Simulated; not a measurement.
# Magnetic state of MnS (Browneite) in F-43m, not its usual structure from several starts

Wanted: the moments of MnS (Browneite) in F-43m, not its usual structure and the energy of each order that was tried.

Program: an electronic-structure code. Level of theory: PBEsol with U = 4 eV on Mn d; plane-wave spin-polarised DFT, collinear, default PAW files, self-consistent single point. Results are calculated unless marked as measured.

## (1) The starting structure

The structure is cubic, space group F-43m (No. 216). Conventional cell: a = 5.600 Å, b = 5.600 Å, c = 5.600 Å, α = 90.00°, β = 90.00°, γ = 90.00°. Nearest to Mn lie 4 S at 2.42 Å. Nearest to S lie 4 Mn at 2.42 Å. Farther neighbours and most contacts between anions are not listed.

## (2) Run 1 (ferro +)

A self-consistent run from these starting moments shows which magnetic state they lead to.

All moments start parallel, the simplest order.

File input.yaml:

```yaml
crystal:
  lattice:
    - [0.0, 2.8, 2.8]
    - [2.8, 0.0, 2.8]
    - [2.8, 2.8, 0.0]
  atoms:
    - { symbol: Mn, position: [0.0, 0.0, 0.0], spin: 4.5 }
    - { symbol: S, position: [0.25, 0.25, 0.25] }
magnetization:
  spin_polarized: true
kpoints:
  mp_grid: { grid: [10, 10, 10] }
hamiltonian:
  xc: pbesol
  hubbard: { sites: [{ species: Mn, l: d, u_eff: 4.0 }] }
scf:
  occupations: { method: fermi_dirac, width: 0.02 }
checkpoint:
  write: ground.run
  compress: false
  write_wavefunctions: false
  write_every: 100000
```

Run with:

```console
$ dft run input.yaml --threads 4 --pin off --max-ram 8192MiB --backend cpu --events-out ev --progress --plain --runs-dir out
```

Numbers of over 12 decimals in the logs are rounded to 6 here.

Log:

```text
Mn: projections on atomic orbitals take those of the free atom [Ne] 3s2 3p6 3d5 4s2, of charge +0.00 (hamiltonian.pseudopotentials.projection_atoms); the dataset's partial waves leave at most 9.0e-7 of an orbital's norm unspanned inside its sphere
S: projections on atomic orbitals take those of the free atom [Ne] 3s2 3p4, of charge +0.00 (hamiltonian.pseudopotentials.projection_atoms); the dataset's partial waves leave at most 1.6e-7 of an orbital's norm unspanned inside its sphere
Engine: dft, aarch64-unknown-linux-gnu
Pseudopotentials: kind: paw
Pseudopotential: Mn, paw, valence charge 15, recommended cutoff 420 eV (normal), Mn.paw
Pseudopotential: S, paw, valence charge 6, recommended cutoff 420 eV (normal), S.paw
Functional definition: PBEsol
  exchange = pbesol_x
  correlation = pbesol_c
Crystal: 2 atoms, lattice volume = 43.904 Å³
Basis set: ecut = 420 eV, 869 PW (Γ)
Bands: 17, of which v1, the nominal top of the filled ones, is band 11 counted from 1 (10 counted from 0)
Symmetry: 24 space group operations
Space group: F-43m (ITA 216), of the structure as read, at distance tolerance 3.5e-5 Å
Magnetic group: BNS 216.74 (UNI 1576), of the structure as read, at distance tolerance 3.5e-5 Å
k-points: 47 of 1000 (time reversal used)
Non-local potential: Mn, projectors of the file, l = 0: 3, l = 1: 2, l = 2: 3, l = 3: 1
Non-local potential: S, projectors of the file, l = 0: 2, l = 1: 2, l = 2: 2
PAW form: soft (Blöchl's): semilocal exchange-correlation on the pseudo side does not see the compensation charge
PAW frozen core: Mn, regenerated for the run's functional, and the local potential with it (the file was generated under x = pbe(κ = 0.804, μ = 0.219515), c = pbe(β = 0.066725))
PAW frozen core: S, regenerated for the run's functional, and the local potential with it (the file was generated under x = pbe(κ = 0.804, μ = 0.219515), c = pbe(β = 0.066725))
PAW one-centre angular grid: Mn, 590 points (default); XC on 64 Gauss nodes
PAW one-centre angular grid: S, 110 points (default); XC on 64 Gauss nodes
Initial density: superposition of atomic densities (chi_scale 0.1, normalization cell, long waves kept (reshape's long-wave potential 0.00 eV rms))
Starting moments: Σ|m| = 4.5 μB on 1 of 2 sites
Initial wavefunctions: pseudopotential atomic-orbital guess
Functional: x = pbesol(κ = 0.804, μ = 0.123457), c = pbesol(β = 0.046)
SCF iter   1: F=—  HF=-4753.674713 eV  |F-HF|=—  |Δ(HF+E_count)|=         —  Δρ=5.23e-2 (↑5.23e-2 ↓2.63e-2)  dr2=1.96e0  dr2_m=1.88e-1  M=5.000 μB ∫|m|=5.000 μB  β_m=1.00  ethr=3.10e-3  ⟨swp⟩=4.9  Hψ=7702  notcnv=0
preconditioner: auto → none  [insulator: Δε(μ)=0.784 eV  Ē_g=10.429 eV  σ=0.020 eV  W_gap=1.00  n_scr=14 (ndim 8)  ℏωp=20.2 eV  f_vac=0.000  D(μ)=0.00/eV (n_scr^D=0)  ε∞_Penn≈4.8]
SCF iter   2: F=—  HF=-4753.412925 eV  |F-HF|=—  |Δ(HF+E_count)|=   2.62e-1  Δρ=1.03e-2 (↑9.66e-3 ↓1.03e-2)  dr2=1.54e-1  dr2_m=8.08e-3  M=5.000 μB ∫|m|=5.000 μB  β_m=1.00  ethr=3.10e-3  ⟨swp⟩=2.8  Hψ=3774  notcnv=0  defer=147
SCF iter   3: F=—  HF=-4753.512636 eV  |F-HF|=—  |Δ(HF+E_count)|=   9.97e-2  Δρ=5.89e-3 (↑5.89e-3 ↓5.29e-3)  dr2=4.36e-2  dr2_m=6.36e-4  M=5.000 μB ∫|m|=5.000 μB  β_m=1.00  ethr=7.34e-4  ⟨swp⟩=2.5  Hψ=2478  notcnv=0  defer=147
SCF iter   4: F=—  HF=-4753.561647 eV  |F-HF|=—  |Δ(HF+E_count)|=   4.90e-2  Δρ=2.32e-3 (↑2.32e-3 ↓1.82e-3)  dr2=4.29e-3  dr2_m=1.09e-4  M=5.000 μB ∫|m|=5.000 μB  β_m=0.30  ethr=2.08e-4  ⟨swp⟩=2.3  Hψ=2340  notcnv=0  defer=147
Mixer restart at iter 4: flushing history
spin-set hold released at iteration 4 (site moments contracting): the magnetisation degrees of freedom join the quasi-Newton model from the next iteration; the mixer history was flushed
SCF iter   5: F=—  HF=-4753.585473 eV  |F-HF|=—  |Δ(HF+E_count)|=   2.38e-2  Δρ=1.53e-3 (↑1.53e-3 ↓1.19e-3)  dr2=1.67e-3  dr2_m=7.59e-5  M=5.000 μB ∫|m|=5.000 μB  β_m=0.64  ethr=2.04e-5  ⟨swp⟩=2.4  Hψ=2127  notcnv=0  defer=147
SCF iter   6: F=—  HF=-4753.609424 eV  |F-HF|=—  |Δ(HF+E_count)|=   2.40e-2  Δρ=7.89e-4 (↑7.89e-4 ↓4.89e-4)  dr2=8.86e-4  dr2_m=1.18e-5  M=5.000 μB ∫|m|=5.000 μB  β_m=0.53  ethr=7.94e-6  ⟨swp⟩=2.0  Hψ=2902  notcnv=0  defer=147
SCF iter   7: F=—  HF=-4753.609154 eV  |F-HF|=—  |Δ(HF+E_count)|=   2.71e-4  Δρ=2.29e-4 (↑2.29e-4 ↓1.45e-4)  dr2=3.24e-5  dr2_m=6.10e-6  M=5.000 μB ∫|m|=5.000 μB  β_m=0.48  ethr=4.22e-6  ⟨swp⟩=2.3  Hψ=2555  notcnv=0  defer=147
SCF iter   8: F=—  HF=-4753.609149 eV  |F-HF|=—  |Δ(HF+E_count)|=   4.49e-6  Δρ=6.84e-5 (↑6.84e-5 ↓6.61e-5)  dr2=9.09e-7  dr2_m=1.54e-6  M=5.000 μB ∫|m|=5.000 μB  β_m=0.67  ethr=1.54e-7  ⟨swp⟩=1.9  Hψ=2196  notcnv=0  defer=147
SCF iter   9: F=—  HF=-4753.609151 eV  |F-HF|=—  |Δ(HF+E_count)|=   2.10e-6  Δρ=2.54e-5 (↑2.54e-5 ↓1.51e-5)  dr2=1.11e-7  dr2_m=1.36e-7  M=5.000 μB ∫|m|=5.000 μB  β_m=0.73  ethr=4.33e-9  ⟨swp⟩=2.4  Hψ=2203  notcnv=0  defer=147
SCF iter  10: F=-4753.609151 eV  HF=-4753.609151 eV  |F-HF|=7.38e-9  |Δ(HF+E_count)|=   1.62e-7  Δρ=3.81e-6 (↑3.65e-6 ↓3.81e-6)  dr2=3.11e-10  dr2_m=5.45e-9  M=5.000 μB ∫|m|=5.000 μB  ethr=4.76e-10  ⟨swp⟩=3.0  Hψ=3196  notcnv=0
SCF 1 converged in 10 iterations: F = -4753.609151 eV  dr2 = 3.11e-10
  greatest PAW one-centre occupation: 1.003 electrons in one spin orbital (limit 2), on the Mn atom at site 0 (counted from 0), in its partial waves of l = 1
SCF converged after 10 iterations
Magnetization: 5.0000 μB (13.0000 up, 8.0000 down)
Absolute magnetization: 5.0000 μB (∫|ρ↑−ρ↓|, with the PAW one-centre terms)
Spin contamination: 0.0138 ħ² per cell (⟨S²⟩ above its minimum at these occupations)
Per-site moments (μB) at R_I (Å): [(4.341830, 1.000259), (0.047876, 1.000259)]
Free energy (F): -4753.609151 eV
Harris-Foulkes:  -4753.609151 eV  (|F-HF|=7.38e-9)
Internal energy: -4753.609151 eV  (E = F + TS)
E sigma→0 (E₀):  -4753.609151 eV
Fermi energy:    7.674128 eV
--- Per-component energies (eV) ---
  E_band       = -369.945797
  E_kinetic    = 404.231198
  E_local      = -2792.577114  (includes V_loc(G=0)·N_el)
  E_nonlocal   = 281.880835
  E_hartree    = 1142.219456
  E_xc         = -205.891835
  E_vxc        = -228.315312  (∫ρ·V_xc dr)
  E_hubbard    = 0.562288  (on-site DFT+U / exact-exchange correction)
  E_vhub       = -9.351269  (the Hubbard potential's part of the band-sum identity)
  E_paw        = -1860.168405  (= ΣΔE_a)
  E_vpaw       = -310.253174  (= ΣTr[D̂ρ^β])
  E_aug_tail   = -0.000008  (compensation charges beyond the density's cutoff)
  E_ewald      = -1724.097164
  E_core_change = 0.231600  (= ΣΔE_core)
  E_smearing   = -0.000000  (= −TS)
  E_closure    = 0.000000  (closes the sum)
  Σ components = -4753.609151   (vs F -4753.609151, Δ=0.00e0)
Occupation matrices written to <dir>
```

The job ended after 2.1 s (4 threads of Arm Neoverse V1, shared host; peak memory 0.37 GiB).

The column dr2 measures how far the density is from self-consistency, as an energy; F and HF (Harris–Foulkes) agree once it is small.

Site moment by atom:

| atom | site moment (μB) |
| --- | --- |
| Mn1 | 4.34 |
| S2 | 0.05 |

The run ends ferromagnetic, with moments up to 4.34 μB.

## (3) Order 2, typed as antiferro q=(0,0,1/2) +−

Wavevectors q are in fractions of the reciprocal vectors of the first cell as typed.

Opposed moments come next; the k mesh has the same density, so that energies compare.

To compare like with like, the orbital state of the lowest run so far is carried over.

This order needs a doubled cell of 4 atoms.

File input.yaml:

```yaml
crystal:
  lattice:
    - [0.0, 2.8, 2.8]
    - [2.8, 0.0, 2.8]
    - [5.6, 5.6, 0.0]
  atoms:
    - { symbol: Mn, position: [0.0, 0.0, 0.0], spin: 4.5 }
    - { symbol: Mn, position: [0.0, 0.0, 0.5], spin: -4.5 }
    - { symbol: S, position: [0.25, 0.25, 0.125] }
    - { symbol: S, position: [0.25, 0.25, 0.625] }
magnetization:
  spin_polarized: true
kpoints:
  mp_grid: { grid: [10, 10, 5] }
hamiltonian:
  xc: pbesol
  hubbard:
    occupation_matrices:
      a0_more:
        matrix:
          - [0.9961, 0.0, 0.0, 0.0, 0.0]
          - [0.0, 0.9925, 0.0, 0.0, 0.0]
          - [0.0, 0.0, 0.9925, 0.0, 0.0]
          - [0.0, 0.0, 0.0, 0.9961, 0.0]
          - [0.0, 0.0, 0.0, 0.0, 0.9925]
      a0_less:
        matrix:
          - [0.0244, 0.0, 0.0, 0.0, 0.0]
          - [0.0, 0.0731, 0.0, 0.0, 0.0]
          - [0.0, 0.0, 0.0731, 0.0, 0.0]
          - [0.0, 0.0, 0.0, 0.0244, 0.0]
          - [0.0, 0.0, 0.0, 0.0, 0.0731]
    sites:
      - { site: 0, l: d, u_eff: 4.0, starting_ns: [{ spin: up, occupation_matrix: a0_more }, { spin: down, occupation_matrix: a0_less }] }
      - { site: 1, l: d, u_eff: 4.0, starting_ns: [{ spin: up, occupation_matrix: a0_less }, { spin: down, occupation_matrix: a0_more }] }
scf:
  occupations: { method: fermi_dirac, width: 0.02 }
  lower_state_search: "off"
checkpoint:
  write: ground.run
  compress: false
  write_wavefunctions: false
  write_every: 100000
output:
  write_density: true
  write_potential: true
  elf: true
  volumetric_format: npy
```

Log:

```text
[...]
Crystal: 4 atoms, lattice volume = 87.808 Å³
Basis set: ecut = 420 eV, 1731 PW (Γ)
Bands: 31, of which v1, the nominal top of the filled ones, is band 21 counted from 1 (20 counted from 0)
Symmetry: 6 space group operations
[...]
k-points: 58 of 500 (time reversal used)
[...]
Starting moments: Σ|m| = 9 μB on 2 of 4 sites
Starting magnetic order: antiferromagnet; a translation exchanges its spin sublattices: spin-degenerate at every k-point
[...]
SCF iter   1: F=—  HF=-9507.661147 eV  |F-HF|=—  |Δ(HF+E_count)|=         —  Δρ=4.14e-2 (↑4.14e-2 ↓4.14e-2)  dr2=4.49e0  dr2_m=2.56e-1  M=0.000 μB ∫|m|=9.418 μB  β_m=1.00  ethr=3.10e-3  ⟨swp⟩=5.7  Hψ=7239  notcnv=0
[...]
spin=Collinear: Resta preconditioning applied to the charge; magnetization (m = ρ↑ − ρ↓) channel mixes plain (no charge-response kernel on spin).
SCF iter   2: F=—  HF=-9507.251554 eV  |F-HF|=—  |Δ(HF+E_count)|=   4.10e-1  Δρ=1.58e-2 (↑1.58e-2 ↓1.58e-2)  dr2=8.15e-1  dr2_m=4.06e-2  M=0.000 μB ∫|m|=9.579 μB  β_m=1.00  ethr=3.10e-3  ⟨swp⟩=3.0  Hψ=4033  notcnv=0  defer=228
[...]
SCF iter  14: F=-9507.372682 eV  HF=-9507.372682 eV  |F-HF|=2.55e-8  |Δ(HF+E_count)|=   7.56e-9  Δρ=3.18e-6 (↑3.18e-6 ↓3.18e-6)  dr2=2.40e-8  dr2_m=1.25e-9  M=0.000 μB ∫|m|=9.699 μB  ethr=1.79e-11  ⟨swp⟩=1.3  Hψ=5060  notcnv=0
SCF 1 converged in 14 iterations: F = -9507.372682 eV  dr2 = 2.40e-8
[...]
SCF converged after 14 iterations
an eigenvalue changed by more than its tolerance at an iteration that met the thresholds in force, so the SCF went on 2 times, its first undamped step at iteration 13: the last check found none over its tolerance
Magnetization: 0.0000 μB (21.0000 up, 21.0000 down)
Absolute magnetization: 9.6994 μB (∫|ρ↑−ρ↓|, with the PAW one-centre terms)
[...]
Per-site moments (μB) at R_I (Å): [(4.286083, 1.000259), (-4.286083, 1.000259), (0.021833, 1.000259), (-0.021833, 1.000259)]
Free energy (F): -9507.372682 eV
[...]
Internal energy: -9507.372682 eV  (E = F + TS)
E sigma→0 (E₀):  -9507.372682 eV
Fermi energy:    7.576724 eV
[...]
--- Specified on-site occupations, and those of the state reported ---
  electrons in the specified blocks: 10.4756 specified, 10.5384 found
  site 1 (l=d) ↑: largest change of an orbital's occupation 0.0169; electrons 0.2681 specified, 0.3068 found; spectral distance 0.0202
  site 0 (l=d) ↓: largest change of an orbital's occupation 0.0169; electrons 0.2681 specified, 0.3068 found; spectral distance 0.0202
[...]
--- Band table (eV; the first three rows and the last of 116) ---
  k-point 0 ↑: bands = [... 17 lower, 4.5916, 5.7828, 6.4902, 6.4902, 8.6204, 9.9077, 9.9077, 10.3248, ... 6 higher]
  k-point 1 ↑: bands = [... 17 lower, 4.5824, 5.4869, 6.4878, 6.4878, 8.9955, 9.9211, 9.9211, 10.3283, ... 6 higher]
  k-point 2 ↑: bands = [... 17 lower, 4.5677, 5.0104, 6.4839, 6.4839, 9.6772, 9.9417, 9.9417, 10.2915, ... 6 higher]
  k-point 57 ↓: bands = [... 17 lower, 3.6430, 4.0765, 4.3997, 5.0755, 9.1093, 9.6296, 9.9201, 10.1067, ... 6 higher]
Occupation matrices written to <dir>
```

Wall time 7.5 s (4 threads); peak memory 0.53 GiB; 28 s of CPU time.

Site moment by atom:

| atom | site moment (μB) |
| --- | --- |
| Mn1 | 4.29 |
| Mn2 | -4.29 |
| S3 | 0.02 |
| S4 | -0.02 |

The run ends antiferromagnetic, with moments up to 4.29 μB, 38.6 meV an atom below the first run in free energy.

## (4) Run 3 (antiferro q=(0,1/2,1/2) +−)

The density is converged from the given moments; the state reached depends on that start.

The shells start from the occupation matrices of the lowest run so far, in the hope that the orders share one orbital state.

This order needs a doubled cell of 4 atoms.

This run holds the same structure in another cell (b 3.960 → 7.920 Å, c 7.920 → 6.859 Å, α 60.0 → 30.0°, β 60.0 → 54.7°).

File input.yaml:

```yaml
crystal:
  lattice:
    - [0.0, 2.8, 2.8]
    - [5.6, 0.0, 5.6]
    - [5.6, 2.8, 2.8]
  atoms:
    - { symbol: Mn, position: [0.0, 0.0, 0.0], spin: 4.5 }
    - { symbol: Mn, position: [0.0, 0.5, 0.0], spin: -4.5 }
    - { symbol: S, position: [0.25, 0.0, 0.25] }
    - { symbol: S, position: [0.25, 0.5, 0.25] }
magnetization:
  spin_polarized: true
kpoints:
  mp_grid: { grid: [10, 5, 10] }
hamiltonian:
  xc: pbesol
  hubbard:
    occupation_matrices:
      a0_more:
        matrix:
          - [0.9956, -0.0001, -0.0001, 0.0, 0.0001]
          - [-0.0001, 0.9904, -0.0008, -0.0001, -0.0008]
          - [-0.0001, -0.0008, 0.9904, 0.0001, -0.0008]
          - [0.0, -0.0001, 0.0001, 0.9956, 0.0]
          - [0.0001, -0.0008, -0.0008, 0.0, 0.9904]
      a0_less:
        matrix:
          - [0.0291, 0.0007, 0.0007, 0.0, -0.0013]
          - [0.0007, 0.0829, 0.0036, 0.0011, 0.0036]
          - [0.0007, 0.0036, 0.0829, -0.0011, 0.0036]
          - [0.0, 0.0011, -0.0011, 0.0291, 0.0]
          - [-0.0013, 0.0036, 0.0036, 0.0, 0.0829]
    sites:
      - { site: 0, l: d, u_eff: 4.0, starting_ns: [{ spin: up, occupation_matrix: a0_more }, { spin: down, occupation_matrix: a0_less }] }
      - { site: 1, l: d, u_eff: 4.0, starting_ns: [{ spin: up, occupation_matrix: a0_less }, { spin: down, occupation_matrix: a0_more }] }
scf:
  occupations: { method: fermi_dirac, width: 0.02 }
  lower_state_search: "off"
checkpoint:
  write: ground.run
  compress: false
  write_wavefunctions: false
  write_every: 100000
```

Log:

```text
[...]
Free energy (F): -9507.418971 eV
[...]
Internal energy: -9507.418971 eV  (E = F + TS)
E sigma→0 (E₀):  -9507.418971 eV
Fermi energy:    7.319317 eV
[...]
--- Specified on-site occupations, and those of the state reported ---
  electrons in the specified blocks: 10.5386 specified, 10.5571 found
[...]
Occupation matrices written to <dir>
[key lines of the parts left out:]
SCF converged after 14 iterations
Magnetization: 0.0000 μB (21.0000 up, 21.0000 down)
```

The job ended after 26 s (4 threads; peak memory 1.2 GiB; 1.7 min of CPU time).

Site moment by atom:

| atom | site moment (μB) |
| --- | --- |
| Mn1 | 4.27 |
| Mn2 | -4.27 |
| S3 | 0.00 |
| S4 | 0.00 |

The run ends antiferromagnetic, with moments up to 4.27 μB, 50.2 meV an atom below the first run in free energy.

(Part 1 of 2 ends here.)

[Logs and program files are shortened in this print: banners, set-up blocks, solver, clock and traceback lines can be left out without a mark of their own.]

[Logs are printed without paths, hosts, clocks, repeated set-up lines and the standing remarks that a program may print on its own settings, such as how far it seeks lower states.]

[Hosts, paths, dates, database ids (printed as entryN), source tags and the programs' standing remarks are cut or masked in the printed files.]

[Where a cell is said to come from a database of computed structures, the database is the Materials Project.]
